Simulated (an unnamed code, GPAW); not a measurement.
**Second-order optical response of WSO (model structure)**

How strongly does WSO (model structure) double the frequency of light? The cell was made here by substitution or stacking, whether or not such a phase is known. The cell is first relaxed with the unnamed code.

Main program and level: GPAW 26.7.0; DFT, LDA, plane-wave PAW (GPAW data sets), scalar-relativistic, independent-particle second-harmonic generation.

Most raw output is cut from this account.

## 1. Starting point

The cell holds 3 atoms: 1 W, 1 S and 1 O. Its edges and angles: a = 2.860 Å, b = 2.860 Å, c = 29.470 Å, α = 90.0°, β = 90.0°, γ = 60.0°. The S of the upper face replaced by O in a single layer of WS2. Vacuum lies along c. The height across the vacuum is the one that the program set for its solve, not the one typed.

Coordinates:

```cif
data_structure
_symmetry_space_group_name_H-M 'P 1'
_symmetry_Int_Tables_number 1
_cell_length_a 2.8600
_cell_length_b 2.8600
_cell_length_c 29.4700
_cell_angle_alpha 90.000
_cell_angle_beta 90.000
_cell_angle_gamma 60.000
_cell_volume 208.76
loop_
_atom_site_label
_atom_site_type_symbol
_atom_site_fract_x
_atom_site_fract_y
_atom_site_fract_z
_atom_site_occupancy
W1 W 0.33333 0.33333 0.32400 1
S2 S 0.00000 0.00000 0.27647 1
O3 O 0.00000 0.00000 0.37267 1
```

## 2. Relaxation

Spectra hang on bond lengths, so the cell is first brought to its minimum.

This step: DFT, LDA, plane-wave PAW, default files, scalar-relativistic, relaxation (unnamed code).

Contents of input.yaml:

```yaml
crystal:
  lattice:
    - [2.8600274251, 0.0, 0.0]
    - [1.4300137125, 2.4768564056, 0.0]
    - [0.0, 0.0, 19.130357]
  atoms:
    - { symbol: W, position: [0.3333333333, 0.3333333333, 0.49911008] }
    - { symbol: S, position: [0.0, 0.0, 0.4259033] }
    - { symbol: O, position: [0.0, 0.0, 0.5740967] }
  periodic: [true, true, false]
kpoints:
  mp_grid: { grid: [9, 9, 1] }
scf:
  occupations: { method: fermi_dirac, width: 0.05 }
hamiltonian:
  xc: lda
output:
  forces: true
  stress: true
  write_density: true
  write_potential: true
  elf: true
  volumetric_format: npy
relax:
  f_tol: 0.02
  max_steps: 50
  cell: {}
```

Run with:

```
$ dft run input.yaml --threads 1 --pin off --max-ram 4096MiB --backend cpu --events-out ev --progress --plain --runs-dir out
```

The job ended after 39 s (1 thread of Arm Neoverse V2, shared host; peak memory 0.38 GiB).

With the open boundary the program solves in a cell lengthened to 29.5 Å along the normal; volumes below are of that cell.

Relaxation path:

| step | energy less that of the first step (eV) | largest force component (eV/Å) | volume (Å³) |
| --- | --- | --- | --- |
| 1 | 0.0000 | 12.2431 | 208.76 |
| 2 | -1.6313 | 1.5443 | 219.47 |
| 3 | -1.6758 | 0.2648 | 223.58 |
| 4 | -1.6783 | 0.0415 | 222.21 |
| 5 | -1.6782 | 0.0095 | 222.43 |
| 6* | -1.6882 | 0.0122 | 222.43 |
| 7 | -1.6881 | 0.0045 | 222.75 |
| 8* | -1.6882 | 0.0045 | 222.75 |

Relaxation steps marked * repeat the geometry before them on a plane-wave basis chosen anew for their cell, so energy and pressure can jump there.

The run keeps the 6 symmetry operations that it works with, so distortions that break them were not tested.

| cell as run | before | after | change |
| --- | --- | --- | --- |
| a (Å) | 2.860 | 2.954 | +3.3 % |
| b (Å) | 2.860 | 2.954 | +3.3 % |

The atoms that moved most (Å, along periodic axes as changes of fractional coordinates times the final cell, across vacuum about the mean position):

| atom | dx | dy | dz | length |
| --- | --- | --- | --- | --- |
| W1 | 0.000 | 0.000 | 0.171 | 0.171 |
| O3 | 0.000 | 0.000 | -0.119 | 0.119 |
| S2 | 0.000 | 0.000 | -0.052 | 0.052 |

Final coordinates:

```xyz
3
Lattice="2.9543 0.0000 0.0000 1.4771 2.5585 0.0000 0.0000 0.0000 29.4700" Properties=species:S:1:pos:R:3
W     1.4771    0.8528    9.7197
S     0.0000    0.0000    8.0955
O     0.0000    0.0000   10.8633
```

The relaxation ends with a largest force component of 0.0045 eV/Å.

## 3. Ground state

First the ground state: is it a metal or has it a gap?

This step: DFT, LDA, plane-wave PAW (GPAW data sets), scalar-relativistic, ground state (GPAW 26.7.0).

The cell differs from the one that the last finished run ended in (c 29.470 → 19.130 Å).

Contents of gs.py:

```python
from ase import Atoms
from ase.dft.bandgap import bandgap
from gpaw import GPAW, PW, FermiDirac

atoms = Atoms(['W', 'S', 'O'],
              cell=[[2.954275840789, 0.000000000000, 0.000000000000],
                    [1.477137920394, 2.558477927910, 0.000000000000],
                    [0.000000000000, 0.000000000000, 19.130357000000]],
              scaled_positions=[[0.333333333333, 0.333333333333, 0.512557018500],
                                [1.000000000000, 0.000000000000, 0.427658983000],
                                [1.000000000000, 0.000000000000, 0.572341017000]],
              pbc=[True, True, False])
atoms.calc = GPAW(mode=PW(400), xc='LDA', kpts={'size': (9, 9, 1), 'gamma': True},
                  occupations=FermiDirac(0.05), maxiter=150, txt='gs.txt')
print('energy (eV)', atoms.get_potential_energy())
print('Fermi level (eV)', atoms.calc.get_fermi_level())
print('valence electrons', atoms.calc.get_number_of_electrons())
print('gap (eV)', bandgap(atoms.calc, output=None)[0])
print('direct gap (eV)', bandgap(atoms.calc, direct=True, output=None)[0])
atoms.calc.write('gs.gpw')
```

Run with:

```
$ OMP_NUM_THREADS=1 python gs.py
```

This step gave:

```
energy                 : -25.65 eV
Fermi energy           : -0.7062 eV
gap on the k-mesh      : 1.671 eV
direct gap on the mesh : 2.503 eV
electrons              : 26
```

There is a gap, 1.67 eV on this mesh (points off the mesh can give less).

## 4. Momentum matrix elements

First the matrix elements, on the mesh without point-group folding.

This step: DFT, LDA, plane-wave PAW (GPAW data sets), scalar-relativistic, bands at fixed density, momentum matrix elements (GPAW 26.7.0).

Contents of nlo.py:

```python
from ase.dft.bandgap import bandgap
from gpaw import GPAW, FermiDirac
from gpaw.nlopt.matrixel import make_nlodata

calc = GPAW('gs.gpw').fixed_density(kpts={'size': (24, 24, 1), 'gamma': True}, nbands=32, convergence={'bands': 26},
                                    occupations=FermiDirac(0.001), symmetry={'point_group': False, 'time_reversal': True}, txt='nlo.txt')
print('gap (eV)', bandgap(calc, output=None)[0])
print('direct gap (eV)', bandgap(calc, direct=True, output=None)[0])
print('top band over the Fermi level (eV)', min(calc.get_eigenvalues(kpt=k)[25] for k in range(len(calc.get_ibz_k_points()))) - calc.get_fermi_level())
calc.write('nlo.gpw', mode='all')
make_nlodata('nlo.gpw', ni=0, nf=26).write('mml.npz')
```

Run with:

```
$ OMP_NUM_THREADS=1 python nlo.py
```

Numbers from this step:

| Property | Result |
| --- | --- |
| direct gap on the mesh | 2.481 eV |

## 5. Second-harmonic generation

The second-order response, which needs sums over three bands.

This step: DFT, LDA, plane-wave PAW (GPAW data sets), scalar-relativistic, independent-particle second-harmonic generation (GPAW 26.7.0).

Contents of shg.py:

```python
import numpy as np
from gpaw.mpi import world
from gpaw.nlopt.basic import NLOData
from gpaw.nlopt.shg import get_shg

nlodata = NLOData.load('mml.npz', comm=world)
w = np.linspace(0.05, 6, 121)
for pol in ['xxy', 'xxz', 'zxx', 'zzz']:
    x = get_shg(nlodata, freqs=w, eta=0.1, pol=pol, eshift=0.5, gauge='lg', out_name=f'shg_{pol}.npy')
    np.savetxt(f'shg_{pol}.txt', np.c_[w, x[1].real * 1e12, x[1].imag * 1e12], fmt='%.5g', header='eV, Re and Im chi(2) in pm/V')
```

Run with:

```
$ OMP_NUM_THREADS=1 python shg.py
```

Read-outs, printed or worked out from the files:

```
largest chi(2) component at low energy : 42.24 nm pm/V
largest chi(2) at a resonance          : 302.6 nm pm/V
```

The |χ(2)(−2ω;ω,ω)| by pump photon energy; values in nm pm/V:

| pump photon energy (eV) | xxy | xxz | zxx | zzz |
| --- | --- | --- | --- | --- |
| 0.5 | 47.4 | 11.9 | 12.3 | 15.9 |
| 1.0 | 71.8 | 16.0 | 11.9 | 18.1 |
| 1.5 | 216 | 40.2 | 8.35 | 24.6 |
| 2.0 | 182 | 43.1 | 34.5 | 27.0 |
| 2.5 | 110 | 101 | 70.7 | 37.8 |
| 3.0 | 279 | 79.9 | 86.7 | 37.7 |
| 3.5 | 233 | 79.1 | 63.7 | 41.4 |
| 4.0 | 156 | 106 | 275 | 87.0 |
| 4.5 | 128 | 79.1 | 115 | 82.4 |
| 5.0 | 72.3 | 48.4 | 78.5 | 19.8 |
| 5.5 | 87.4 | 140 | 65.3 | 143 |
| 6.0 | 49.6 | 55.2 | 65.7 | 37.9 |

## 6. Shift current

Without inversion, absorption moves charge within the cell, which gives a direct current under uniform light.

This step: DFT, LDA, plane-wave PAW (GPAW data sets), scalar-relativistic, independent-particle shift current (GPAW 26.7.0).

Contents of shift.py:

```python
import numpy as np
from ase.units import Ha
from gpaw.mpi import world
from gpaw.nlopt.basic import NLOData
from gpaw.nlopt.shift import get_shift

nlodata = NLOData.load('mml.npz', comm=world)
w = np.linspace(0.0, 8, 121)
for pol in ['xxy', 'xxz', 'zxx', 'zzz']:
    x = get_shift(nlodata, freqs=w, eta=0.1, pol=pol, eshift=0.5 / Ha, Etol=0.01, out_name=f'shift_{pol}.npy')
    np.savetxt(f'shift_{pol}.txt', np.c_[w, x[1].real * 1e6], fmt='%.5g', header='eV, sigma in uA/V^2')
```

Run with:

```
$ OMP_NUM_THREADS=1 python shift.py
```

Read-outs, printed or worked out from the files:

- largest shift conductivity in size: 22.00 nm uA/V²

Shift-current conductivity against photon energy; values in nm uA/V²:

| photon energy (eV) | xxy | xxz | zxx | zzz |
| --- | --- | --- | --- | --- |
| 0.00 | 0 | 0 | 0 | 0 |
| 0.25 | 0.00446 | 0.00571 | -0.00150 | 0.00186 |
| 0.50 | 0.00904 | 0.0116 | -0.00310 | 0.00378 |
| 0.75 | 0.0139 | 0.0179 | -0.00488 | 0.00583 |
| 1.00 | 0.0191 | 0.0250 | -0.00696 | 0.00810 |
| 1.25 | 0.0250 | 0.0332 | -0.00950 | 0.0107 |
| 1.50 | 0.0321 | 0.0431 | -0.0127 | 0.0137 |
| 1.75 | 0.0414 | 0.0562 | -0.0166 | 0.0175 |
| 2.00 | 0.0555 | 0.0748 | -0.0211 | 0.0222 |
| 2.25 | 0.0830 | 0.106 | -0.0240 | 0.0286 |
| 2.50 | 0.162 | 0.176 | -0.00995 | 0.0376 |
| 2.75 | 0.609 | 0.450 | 0.176 | 0.0512 |
| 3.00 | 4.87 | 2.51 | 2.04 | 0.0638 |
| 3.25 | -6.50 | 0.991 | -2.29 | 0.0675 |
| 3.50 | 2.10 | 0.461 | -3.52 | 0.806 |
| 3.75 | 0.900 | 0.126 | -4.54 | 1.61 |
| 4.00 | -1.00 | -0.454 | -5.75 | 1.77 |
| 4.25 | -2.37 | 0.0510 | -3.72 | 0.745 |
| 4.50 | -0.438 | 2.07 | -1.54 | 0.224 |
| 4.75 | 3.25 | 10.0 | -1.09 | -0.948 |
| 5.00 | 5.39 | 6.30 | 1.17 | -0.345 |
| 5.25 | 0.264 | -3.86 | 3.77 | 1.90 |
| 5.50 | 4.43 | 9.39 | 4.84 | 4.05 |
| 5.75 | 8.96 | 21.8 | 7.37 | 4.79 |
| 6.00 | 12.4 | 14.6 | 6.84 | 4.47 |
| 6.25 | 11.4 | 10.8 | 5.36 | 3.70 |
| 6.50 | 14.5 | 9.74 | 5.40 | 5.42 |
| 6.75 | 15.8 | 8.41 | 4.84 | 5.37 |
| 7.00 | 10.1 | 5.98 | 2.82 | 5.26 |
| 7.25 | 8.15 | 6.04 | 2.54 | 5.83 |
| 7.50 | 6.02 | 5.19 | 1.26 | 5.47 |
| 7.75 | 5.14 | 5.65 | -0.333 | 6.40 |
| 8.00 | 5.34 | 6.59 | -0.828 | 6.99 |

## 7. Broadening in the shift current, 0.2 eV

The broadening is typed; it stands in for lifetimes and for the finite mesh, and it sets peak heights.

Contents of shift.py:

```python
import numpy as np
from ase.units import Ha
from gpaw.mpi import world
from gpaw.nlopt.basic import NLOData
from gpaw.nlopt.shift import get_shift

nlodata = NLOData.load('mml.npz', comm=world)
w = np.linspace(0.0, 8, 121)
for pol in ['xxy', 'xxz']:
    x = get_shift(nlodata, freqs=w, eta=0.2, pol=pol, eshift=0.5 / Ha, Etol=0.01, out_name=f'shift_{pol}.npy')
    np.savetxt(f'shift_{pol}.txt', np.c_[w, x[1].real * 1e6], fmt='%.5g', header='eV, sigma in uA/V^2')
```

Run with:

```
$ OMP_NUM_THREADS=1 python shift.py
```

Read-outs, printed or worked out from the files:

| Item | Value |
| --- | --- |
| largest shift conductivity in size | 16.50 nm uA/V² |

Table of shift-current conductivity by photon energy; values in nm uA/V²:

| photon energy (eV) | xxy | xxz |
| --- | --- | --- |
| 0.00 | 0 | 0 |
| 0.25 | 0.00890 | 0.0114 |
| 0.50 | 0.0180 | 0.0232 |
| 0.75 | 0.0276 | 0.0358 |
| 1.00 | 0.0381 | 0.0498 |
| 1.25 | 0.0498 | 0.0660 |
| 1.50 | 0.0639 | 0.0858 |
| 1.75 | 0.0821 | 0.111 |
| 2.00 | 0.109 | 0.148 |
| 2.25 | 0.160 | 0.207 |
| 2.50 | 0.290 | 0.330 |
| 2.75 | 0.795 | 0.694 |
| 3.00 | 1.87 | 1.63 |
| 3.25 | -2.54 | 1.11 |
| 3.50 | 0.189 | 0.627 |
| 3.75 | 0.651 | 0.407 |
| 4.00 | -0.551 | 0.248 |
| 4.25 | -1.21 | 0.831 |
| 4.50 | 0.0909 | 2.86 |
| 4.75 | 2.77 | 7.39 |
| 5.00 | 3.64 | 5.49 |
| 5.25 | 1.89 | 1.20 |
| 5.50 | 5.03 | 8.94 |
| 5.75 | 8.51 | 16.4 |
| 6.00 | 10.6 | 13.7 |
| 6.25 | 11.4 | 10.8 |
| 6.50 | 13.3 | 9.59 |
| 6.75 | 13.6 | 8.20 |
| 7.00 | 10.3 | 6.37 |
| 7.25 | 8.13 | 5.78 |
| 7.50 | 6.37 | 5.54 |
| 7.75 | 5.58 | 5.51 |
| 8.00 | 5.67 | 5.65 |

## 8. Outcome

* largest chi(2) component at low energy (second-harmonic generation, xxy, scissors 0.5 eV): 42.2 nm pm/V
* largest shift conductivity in size (shift current, scissors 0.5 eV): 22.0 nm uA/V²
* largest shift conductivity in size (broadening in the shift current, 0.2 eV, scissors 0.5 eV): 16.5 nm uA/V²

The largest component at low energy is 42.2 nm pm/V with a scissors shift of 0.5 eV; the highest resonance of the components run reaches 303 nm pm/V on the program's fine grid, a height that hangs on mesh and broadening. Heights and fine structure depend on the k-mesh and the broadening typed. These are independent-particle sums without local fields or excitons; the scissors shift is typed, and χ(2) falls as the gap grows. The scripts print values over the cell's volume; the tables give them times the cell height, 1.91 nm. Spin-orbit coupling is left out although heavy atoms are present.

[Machine, clock and banner lines and Python warnings are left out of the logs.]

[Logs are printed without paths, hosts, clocks, repeated set-up lines and the standing remarks that a program may print on its own settings, such as how far it seeks lower states.]

[Hosts, paths, dates, database ids (printed as entryN), source tags and the programs' standing remarks are cut or masked in the printed files.]
